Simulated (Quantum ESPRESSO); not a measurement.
# NaF (Villiaumite): pressure against volume, fitted and tested on a withheld row

System: NaF (Villiaumite), 1 Na and 1 F in the cell, space group Fm-3m. From the study “NaF (Villiaumite): phonon deformation potentials, worked out”.

Method: DFT PBE, scalar-relativistic, plane waves, GBRV ultrasoft pseudopotentials (Quantum ESPRESSO 7.5). Settings shared by all rows: cutoff 55 Ry, 8×8×8 k-mesh, fixed occupations, SCF threshold 1.00e-12 Ry.

Each row is one run; the cell is scaled evenly and the fractional positions agree within 0.0002.

The table, with one value held back (times on 4 MPI ranks of AMD EPYC 9R14 (Zen 4), shared host):

```tsv
volume (Å³/atom)	pressure (GPa)	time
12.325	3.220	3.4 s
12.719	1.483	3.7 s
13.112	?	3.5 s
13.505	-1.224	4 s
13.899	-2.273	3.8 s
```

Fit the rows given and predict the pressure at volume = 13.112 Å³/atom.

**Law.** The bulk modulus is B = −dP/d ln V, and it changes with volume, so the pressure is fitted as a parabola in u = ln(V/13.112). In symbols, P = c0 + c1 u + c2 u², with pressure in GPa.

**Fit.** Least squares on 4 rows gives c0 = 0.015237, c1 = -45.2723 and c2 = 104.238.

```tsv
volume (Å³/atom)	u	computed	fit	computed − fit
12.325	-0.061898	3.220	3.2169	0.0031
12.719	-0.030431	1.483	1.4894	-0.0064
13.505	0.029532	-1.224	-1.2308	0.0068
13.899	0.058289	-2.273	-2.2695	-0.0035
```

At V = 13.112, where u = 0, the slope gives B = −dP/d ln V = 45.3 GPa. The fit crosses zero pressure at u = 3.4e-4, V = 13.12 Å³/atom.

**Prediction.** At volume = 13.112 Å³/atom, u = 0, so the law predicts 0.0152 GPa. The computed value is 0.016 GPa, 0.0008 above the prediction. The row lies between fitted rows, so this is an interpolation.

[Host names and launcher messages were left out of these logs when they were recorded.]

[Logs are printed without paths, hosts, clocks, repeated set-up lines and the standing remarks that a program may print on its own settings, such as how far it seeks lower states.]

[Hosts, paths, dates, database ids (printed as entryN), source tags and the programs' standing remarks are cut or masked in the printed files.]
